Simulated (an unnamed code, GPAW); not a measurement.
# Optical response of a layer of SnO2 (model structure), part 2 of 2

Aim: how much light one layer of SnO2 (model structure) absorbs, and at which energies. The cell was made here by substitution or stacking, whether or not such a phase is known. The cell is first relaxed with the unnamed code.

GPAW 26.7.0; DFT, PBE, plane-wave PAW (GPAW data sets), scalar-relativistic, RPA, optical limit.

So far: The structure; Relaxation.

### Step 3. Ground state

First the ground state: is it a metal or has it a gap?

This step: DFT, PBE, plane-wave PAW (GPAW data sets), scalar-relativistic, ground state (GPAW 26.7.0).

The cell differs from the one that the last finished run ended in (c 28.469 → 18.922 Å).

The input, gs.py:

```python
from ase import Atoms
from ase.dft.bandgap import bandgap
from gpaw import GPAW, PW, FermiDirac

atoms = Atoms(['Sn', 'O', 'O'],
              cell=[[3.227029244289, 0.000000000029, 0.000000000000],
                    [-1.613514622170, 2.794689304295, 0.000000000000],
                    [0.000000000000, 0.000000000000, 18.922064280000]],
              scaled_positions=[[0.000000000000, 1.000000000000, 0.500000000000],
                                [0.666666666667, 0.333333333333, 0.553476945600],
                                [0.333333333333, 0.666666666667, 0.446523054400]],
              pbc=[True, True, False])
atoms.calc = GPAW(mode=PW(450), xc='PBE', kpts={'size': (8, 8, 1), 'gamma': True},
                  occupations=FermiDirac(0.05), maxiter=150, txt='gs.txt')
print('energy (eV)', atoms.get_potential_energy())
print('Fermi level (eV)', atoms.calc.get_fermi_level())
print('valence electrons', atoms.calc.get_number_of_electrons())
print('gap (eV)', bandgap(atoms.calc, output=None)[0])
print('direct gap (eV)', bandgap(atoms.calc, direct=True, output=None)[0])
atoms.calc.write('gs.gpw')
```

Launch:

```
$ OMP_NUM_THREADS=1 python gs.py
```

Numbers of over 12 decimals in the logs are rounded to 6 here.

The program printed:

```text
__  _  _
 | _ |_)|_||  |
 |__||  | ||/\| - 26.7.0

Versions:
  Python: 3.12.14
  ASE:    3.29.0
  Numpy:  2.5.5
  Scipy:  1.18.1
  Libxc:  7.0.0

Input parameters:
  mode=PW(ecut=450.000000),
  kpts=MonkhorstPack(size=(8, 8, 1), gamma=True),
  maxiter=150,
  occupations=Occupations(name='fermi-dirac', width=0.05, fixmagmom=False),
  xc=XC(name='PBE')

Diagonalizing LCAO Hamiltonian
Converting LCAO to pw mode

         Sn    O

            O

Atoms  # Å, Bohr magnetons
|   | symbol |         x |        y |         z |    initial magnetic moments |
| 0 |     Sn | -1.613515 | 2.794689 |  9.461032 | ( 0.0000,  0.0000,  0.0000) |
| 1 |      O |  1.613515 | 0.931563 | 10.472926 | ( 0.0000,  0.0000,  0.0000) |
| 2 |      O | -0.000000 | 1.863126 |  8.449138 | ( 0.0000,  0.0000,  0.0000) |

Unit cell  # Å
| periodic |         x |        y |         z |   lengths |     angles |
|      yes |  3.227029 | 0.000000 |  0.000000 |  3.227029 |  90.000000 |
|      yes | -1.613515 | 2.794689 |  0.000000 |  3.227029 |  90.000000 |
|       no |  0.000000 | 0.000000 | 18.922064 | 18.922064 | 120.000000 |

Number of symmetries: 12
Symmetry operations  # r_c * U_cc + t_c -> r_c
|    | kind |            matrix            |
|  0 |  σ   |  1, 1, 0,  0,-1, 0,  0, 0, 1 |
|  1 |  S6  |  1, 1, 0, -1, 0, 0,  0, 0,-1 |
|  2 |  E   |  1, 0, 0,  0, 1, 0,  0, 0, 1 |
|  3 |  C2  |  1, 0, 0, -1,-1, 0,  0, 0,-1 |
|  4 |  C2  |  0, 1, 0,  1, 0, 0,  0, 0,-1 |
|  5 |  C3  |  0, 1, 0, -1,-1, 0,  0, 0, 1 |
|  6 |  S6  |  0,-1, 0,  1, 1, 0,  0, 0,-1 |
|  7 |  σ   |  0,-1, 0, -1, 0, 0,  0, 0, 1 |
|  8 |  σ   | -1, 0, 0,  1, 1, 0,  0, 0, 1 |
|  9 |  i   | -1, 0, 0,  0,-1, 0,  0, 0,-1 |
| 10 |  C3  | -1,-1, 0,  1, 0, 0,  0, 0, 1 |
| 11 |  C2  | -1,-1, 0,  0, 1, 0,  0, 0,-1 |

BZ-sampling:
  Number of BZ points: 64
  Number of IBZ points: 10

  Monkhorst-Pack size: [8, 8, 1]
  Monkhorst-Pack shift: [0.0625, 0.0625, 0.0]

K-points  # in reciprocal-cell coordinates
|   |                                coordinates |     weight |
| 0 | (  0.00000000,   0.00000000,   0.00000000) | 0.01562500 |
| 1 | (  0.12500000,   0.00000000,   0.00000000) | 0.09375000 |
| 2 | (  0.25000000,  -0.12500000,   0.00000000) | 0.09375000 |
| 3 | (  0.25000000,   0.00000000,   0.00000000) | 0.09375000 |
| 4 | (  0.37500000,  -0.12500000,   0.00000000) | 0.18750000 |
| 5 | (  0.37500000,   0.00000000,   0.00000000) | 0.09375000 |
| 6 | (  0.37500000,   0.37500000,   0.00000000) | 0.09375000 |
| 7 | (  0.50000000,   0.25000000,   0.00000000) | 0.09375000 |
| 8 | (  0.50000000,   0.37500000,   0.00000000) | 0.18750000 |
| 9 | (  0.50000000,   0.50000000,   0.00000000) | 0.04687500 |

Plane wave coefficients: 3749
Cutoff: 450.000000 eV

Spin-components: 1 (collinear spins)
Bands:           17
Projectors:      16
Spin-degeneracy: 2
Datatype:        complex128

Parallelization:
  kpt:    1
  domain: 1
  band:   1

Density:
  Valence electrons: 26.0
  Components: 1
  Grid points: [16 16 96]
  Charge: 0.0  # |e|

Potential:
  Grid points: [16 16 96]

species:
  Sn:
    name:    Tin
    id:
    Z:       50.0
    valence: 14
    core:    36
    charge:  0.0  # [|e|]
    compensation charges:
      type: gauss
      rc: 0.38  # [Å]
      lmax: 2
    cutoffs:
      filter: 2.23  # [Å]
      core: 2.35  # [Å]
    projectors
    | kind |    occ | energy [eV] | rcut [Å] |
    |   5s |  2.000 |     -10.538 |    1.201 |
    |   5p |  2.000 |      -3.696 |    1.270 |
    |   4d | 10.000 |     -25.845 |    1.185 |
    |    s |        |      16.674 |    1.201 |
    |    p |        |      23.515 |    1.270 |
    |    d |        |       1.367 |    1.185 |

    Using partial waves for Sn as LCAO basis

  O:
    name:    Oxygen
    id:
    Z:       8.0
    valence: 6
    core:    2
    charge:  0.0  # [|e|]
    compensation charges:
      type: gauss
      rc: 0.21  # [Å]
      lmax: 2
    cutoffs:
      filter: 1.17  # [Å]
      core: 0.83  # [Å]
    projectors
    | kind |    occ | energy [eV] | rcut [Å] |
    |   2s |  2.000 |     -23.961 |    0.688 |
    |   2p |  4.000 |      -9.029 |    0.598 |
    |    s |        |       3.251 |    0.688 |
    |    p |        |      18.182 |    0.598 |
    |    d |        |       0.000 |    0.619 |

    Using partial waves for O as LCAO basis

Reference energy: -172092.397909  # eV

eigensolver:
  PPCG
  Converge bands: occupied
  niter=2

density mixing:
  MSR1-Mixer
  Pratt-step length: 0.05
  Maximum mixing coefficient: 0.75
  Old densities: 10
  SVD Regularization: 0.005
  Good broyden scale: 1.0
  Trust region scale: 1.0
  Backstep threshold: 4.0
  History deletion threshold: 6.0
  Fourier metric: weight=20.0, sigma=0.015

occupation numbers:
  Fermi-Dirac:
    width: 0.0500  # eV

poisson solver:
  ecut: 3600.000000  # eV

xc functional:
  name: PBE with 2 nearest neighbor stencil

convergence criteria:
- Maximum [total energy] change in last 3 cyles: 0.0005 eV / valence electron
- Maximum integral of absolute [dens]ity change: 0.0001 electrons / valence electron
- Maximum integral of absolute [eigenst]ate change: 4e-08 eV^2 / valence electron
maximum number of iterations: 150

SCF iterations
|iter     |      energy | eigst |  dens |
|iter:   1||  -19.600325 | +0.23 |       |
|iter:   2||  -18.933951 | -1.31 | -0.90 |
|iter:   3||  -17.160657 | -0.56 | -0.95 |
|iter:   4||  -17.148831 | -2.62 | -1.49 |
|iter:   5||  -17.149189c| -3.14 | -1.79 |
|iter:   6||  -17.149514c| -4.51 | -2.82 |
|iter:   7||  -17.149570c| -5.36 | -3.24 |
|iter:   8||  -17.149570c| -6.76 | -4.23c|
|iter:   9||  -17.149570c| -7.53c| -4.78c|

Converged in 9 steps
Energy contributions relative to reference atoms: (reference = -172092.397909)

Energy contributions:
  Kinetic:          20.445122
  Coulomb:         -16.511258
  Zero:             -0.296141
  External:          0.000000
  Xc:              -20.787294
  Entropy:          -0.000000
  Spinorbit:         0.000000
  ----------------------------
  Free energy:     -17.149570
  Extrapolated:    -17.149570

dipole moment: (-5.295405, -9.171911, 0.000015)  # |e|*Ang

Fermi level: -4.289
Eigenvalues  # (at kpt = [0.000, 0.000, 0.000])
| band index |      eig [eV] | occ [0-2] |
|          0 |       -25.280 |     2.000 |
|        ... |               |           |
|          5 |       -23.247 |     2.000 |
|          6 |       -21.607 |     2.000 |
|          7 |        -8.969 |     2.000 |
|          8 |        -6.583 |     2.000 |
|          9 |        -6.582 |     2.000 |
|         10 |        -6.123 |     2.000 |
|         11 |        -6.122 |     2.000 |
|         12 |        -5.975 |     2.000 |
|         13 |        -2.806 |     0.000 |
|         14 |         0.318 |     0.000 |
|         15 |         2.535 |     0.000 |
|         16 |         3.302 |     0.000 |

Gap: 2.595 eV
Transition (v -> c):
  (s=0, k=7, n=12, [0.50, 0.25, 0.00]) -> (s=0, k=0, n=13, [0.00, 0.00, 0.00])
Direct/indirect transitions are different
Direct gap: 3.169 eV
Transition at: (s=0, k=0, n=12, [0.00, 0.00, 0.00])
vacuum-level: 2.924  # V

--- standard output ---
energy (eV) -17.149570
Fermi level (eV) -4.288661
valence electrons 26.0
gap (eV) 2.594979
direct gap (eV) 3.168714
```

Read-outs, printed or worked out from the files:

```
energy                 : -17.15 eV
Fermi energy           : -4.289 eV
gap on the k-mesh      : 2.595 eV
direct gap on the mesh : 3.169 eV
electrons              : 26
```

There is a gap, 2.59 eV on this mesh (points off the mesh can give less), so no carriers' term is needed.

### Step 4. Bands for the response

At the fixed density, many empty bands are solved on the mesh of the response, since the spectrum sums over them.

This step: DFT, PBE, plane-wave PAW (GPAW data sets), scalar-relativistic, bands at fixed density (GPAW 26.7.0).

The input, nscf.py:

```python
from ase.dft.bandgap import bandgap
from gpaw import GPAW, FermiDirac

calc = GPAW('gs.gpw').fixed_density(kpts={'size': (24, 24, 1), 'gamma': True}, nbands=52, convergence={'bands': 46},
                                    occupations=FermiDirac(0.001), txt='nscf.txt')
print('gap (eV)', bandgap(calc, output=None)[0])
print('direct gap (eV)', bandgap(calc, direct=True, output=None)[0])
print('top band over the Fermi level (eV)', min(calc.get_eigenvalues(kpt=k)[45] for k in range(len(calc.get_ibz_k_points()))) - calc.get_fermi_level())
calc.write('full.gpw', mode='all')
```

Launch:

```
$ OMP_NUM_THREADS=1 python nscf.py
```

The program printed:

```text
Diagonalizing LCAO Hamiltonian
Converting LCAO to pw mode
convergence criteria:
- Maximum integral of absolute [eigenst]ate change: 4e-08 eV^2 / valence electron
maximum number of iterations: 150

SCF iterations
|iter     |      energy | eigst |  dens |
|iter:   1||             | +3.46 |       |
|iter:   2||             | +2.07 |       |
|iter:   3||             | +1.11 |       |
|iter:   4||             | +0.03 |       |
|iter:   5||             | -0.93 |       |
|iter:   6||             | -1.77 |       |
|iter:   7||             | -2.52 |       |
|iter:   8||             | -3.26 |       |
|iter:   9||             | -3.92 |       |
|iter:  10||             | -4.51 |       |
|iter:  11||             | -4.94 |       |
|iter:  12||             | -5.30 |       |
|iter:  13||             | -5.54 |       |
|iter:  14||             | -5.76 |       |
|iter:  15||             | -6.01 |       |
|iter:  16||             | -6.28 |       |
|iter:  17||             | -6.59 |       |
|iter:  18||             | -6.79 |       |
|iter:  19||             | -7.10 |       |
|iter:  20||             | -7.29 |       |
|iter:  21||             | -7.63c|       |
SCF steps: 21
  __  _  _
 | _ |_)|_||  |
 |__||  | ||/\| - 26.7.0

Versions:
  Python: 3.12.14
  ASE:    3.29.0
  Numpy:  2.5.5
  Scipy:  1.18.1
  Libxc:  7.0.0

Input parameters:
  mode=PW(ecut=450.000000),
  convergence={'bands': 46},
  gpts=array([16, 16, 96]),
  kpts=MonkhorstPack(size=(24, 24, 1), gamma=True),
  maxiter=150,
  nbands=52,
  occupations=Occupations(name='fermi-dirac', width=0.001, fixmagmom=False),
  parallel={},
  xc=XC(name='PBE')

--- standard output ---
gap (eV) 2.594979
direct gap (eV) 3.159066
top band over the Fermi level (eV) 22.056443
```

Numbers from this step:

| Item | Value |
| --- | --- |
| direct gap on the mesh | 3.159 eV |

### Step 5. Dielectric function, RPA

Transitions between filled and empty bands, summed over the zone, give the optical response, so mesh, band count and broadening shape it.

The induced potential is part of this response.

This step: DFT, PBE, plane-wave PAW (GPAW data sets), scalar-relativistic, RPA, optical limit (GPAW 26.7.0).

The input, df.py:

```python
from gpaw.response.df import DielectricFunction

df = DielectricFunction('full.gpw', frequencies={'type': 'nonlinear', 'domega0': 0.03, 'omega2': 8},
                        ecut=30,
                        eta=0.2,
                        nbands=46,
                        truncation='2D',
                        txt='df.txt')
for direction in ['x', 'z']:
    df.get_polarizability(xc='RPA', direction=direction, filename=f'df_{direction}.csv')
```

Launch:

```
$ OMP_NUM_THREADS=1 python df.py
```

The program printed:

```text
Using integrator: PointIntegrator
NonLinearFrequencyDescriptor(from 0.000 to 47.973 eV, 460 points)
Nonperiodic BCs:  [False False  True]
Using integrator: PointIntegrator
NonLinearFrequencyDescriptor(from 0.000 to 47.973 eV, 460 points)
Nonperiodic BCs:  [False False  True]

Calculating chi0 body with:
    Ground state adapter containing:
    Number of spins: 1
    Number of kpoints: 576
    Number of irreducible kpoints: 61
    Number of completely occupied states: 13
    Number of partially occupied states: 13

    Linear response parametrization:
    q_c: [0.0, 0.0, 0.0]
    Number of frequency points: 460
    Planewave cutoff: 30.0
    Number of bands: 46
    Number of planewaves: 83
    Broadening (eta): 0.2

Integrating chi0 body.

Symmetries of q_c:
    Direct symmetries (Uq -> q): 12
    Indirect symmetries (TUq -> q): 0
In total 12 allowed symmetries.

61 groups of equivalent kpoints. 89.409722% reduction.

Integral kind: spectral function

Calculating chi0 optical extensions with:
    Ground state adapter containing:
    Number of spins: 1
    Number of kpoints: 576
    Number of irreducible kpoints: 61
    Number of completely occupied states: 13
    Number of partially occupied states: 13

    Linear response parametrization:
    Number of frequency points: 460
    Planewave cutoff: 30.0
    Number of bands: 46
    Number of planewaves: 83
    Broadening (eta): 0.2
Integrating chi0 head and wings.

Symmetries of q_c:
    Direct symmetries (Uq -> q): 12
    Indirect symmetries (TUq -> q): 0
In total 12 allowed symmetries.

61 groups of equivalent kpoints. 89.409722% reduction.

Integral kind: spectral function wings
```

This step gave:

* static polarisability along x: 1.245 Å
* strongest absorbance peak: 7.841 eV
* peak absorbance: 12.74 %

Values under the direct gap are tails of Lorentzian lines. The absorbance of the free sheet, E ∥ x by photon energy; read off at these points:

```csv
photon energy (eV),"absorbance of the free sheet, E ∥ x (%)"
0.0,0
1.0,0.00780
2.0,0.0416
3.0,0.215
4.0,2.49
5.0,2.94
6.0,3.12
7.0,5.98
7.8,12.7
8.0,12.2
9.0,7.38
10.0,5.57
11.0,4.39
12.0,6.47
13.0,7.97
13.3,8.28
14.0,5.92
14.9,7.43
15.0,7.31
16.0,4.75
17.0,3.60
18.0,4.42
18.5,4.72
19.0,4.35
```

The Im polarisability per area has structure finer than the step of the table below, so its rows give means over 1 eV, whole bins alone (the curve runs from 0 to 19.9 eV). Peaks (eV: height): E ∥ x 7.8: 2.94, 13.3: 1.08.

Values under the direct gap are tails of Lorentzian lines. Table of Im polarisability per area by photon energy; means over each step:

```csv
photon energy (eV),E ∥ x (Å),E ∥ z (Å)
1,0.0125,4.8e-4
2,0.0342,0.00129
3,0.148,0.00720
4,0.890,0.0187
5,0.989,0.0246
6,0.938,0.0170
7,1.49,0.0164
8,2.57,0.0494
9,1.50,0.0784
10,0.969,0.0710
11,0.661,0.0688
12,0.877,0.0819
13,1.05,0.0882
14,0.779,0.0812
15,0.780,0.0905
16,0.496,0.130
17,0.354,0.188
18,0.397,0.227
19,0.371,0.287
```

Re polarisability per area against photon energy:

```csv
photon energy (eV),E ∥ x (Å),E ∥ z (Å)
0.0,1.24,0.227
0.5,1.25,0.227
1.0,1.27,0.228
1.5,1.31,0.229
2.0,1.38,0.232
2.5,1.48,0.236
3.0,1.66,0.242
3.5,1.95,0.243
4.0,1.75,0.241
4.5,1.37,0.240
5.0,1.20,0.240
5.5,1.18,0.236
6.0,1.29,0.232
6.5,1.52,0.249
7.0,1.51,0.264
7.5,1.73,0.282
8.0,0.209,0.275
8.5,-0.522,0.280
9.0,-0.425,0.260
9.5,-0.346,0.245
10.0,-0.674,0.256
10.5,-0.243,0.250
11.0,-0.109,0.254
11.5,0.0336,0.267
12.0,0.213,0.268
12.5,-0.0200,0.265
13.0,-0.176,0.261
13.5,-0.444,0.265
14.0,-0.345,0.280
14.5,-0.282,0.291
15.0,-0.487,0.314
15.5,-0.542,0.333
16.0,-0.535,0.342
16.5,-0.458,0.368
17.0,-0.393,0.330
17.5,-0.302,0.347
18.0,-0.287,0.363
18.5,-0.338,0.347
19.0,-0.380,0.325
19.5,-0.387,0.306
```

### Step 6. Summary of results

* static polarisability along x: 1.24 Å
* strongest absorbance peak: 7.84 eV
* peak absorbance: 12.7 %

At this level (PBE, RPA) the SnO2 sheet has a static in-plane polarisability of 1.24 Å and absorbs 0.1 % of green light at normal incidence. In the base run the highest peak of the absorbance is 12.7 % of normally incident light, at 7.84 eV (E ∥ x, up to 20 eV). On the mesh the gap is 2.59 eV and the least direct gap 3.16 eV, so on this mesh the band edges lie at different points. Excitons and phonon-assisted transitions are missing; PBE gaps are as a rule too small, which pulls the onset down and the polarisability up. Spin-orbit coupling is left out although heavy atoms are present. The sum runs over mesh points, so small or evenly spaced maxima can still be ripples of the mesh. GPAW gives the polarisability directly, with the Coulomb interaction cut off across the sheet. In this version of GPAW the matrix elements of the optical limit are incomplete, which can lower ε − 1 by up to a tenth where first-row anions or d states rule, and shift it by more in d metals.

[Machine, clock and banner lines and Python warnings are left out of the logs.]

[Logs are printed without paths, hosts, clocks, repeated set-up lines and the standing remarks that a program may print on its own settings, such as how far it seeks lower states.]

[Hosts, paths, dates, database ids (printed as entryN), source tags and the programs' standing remarks are cut or masked in the printed files.]
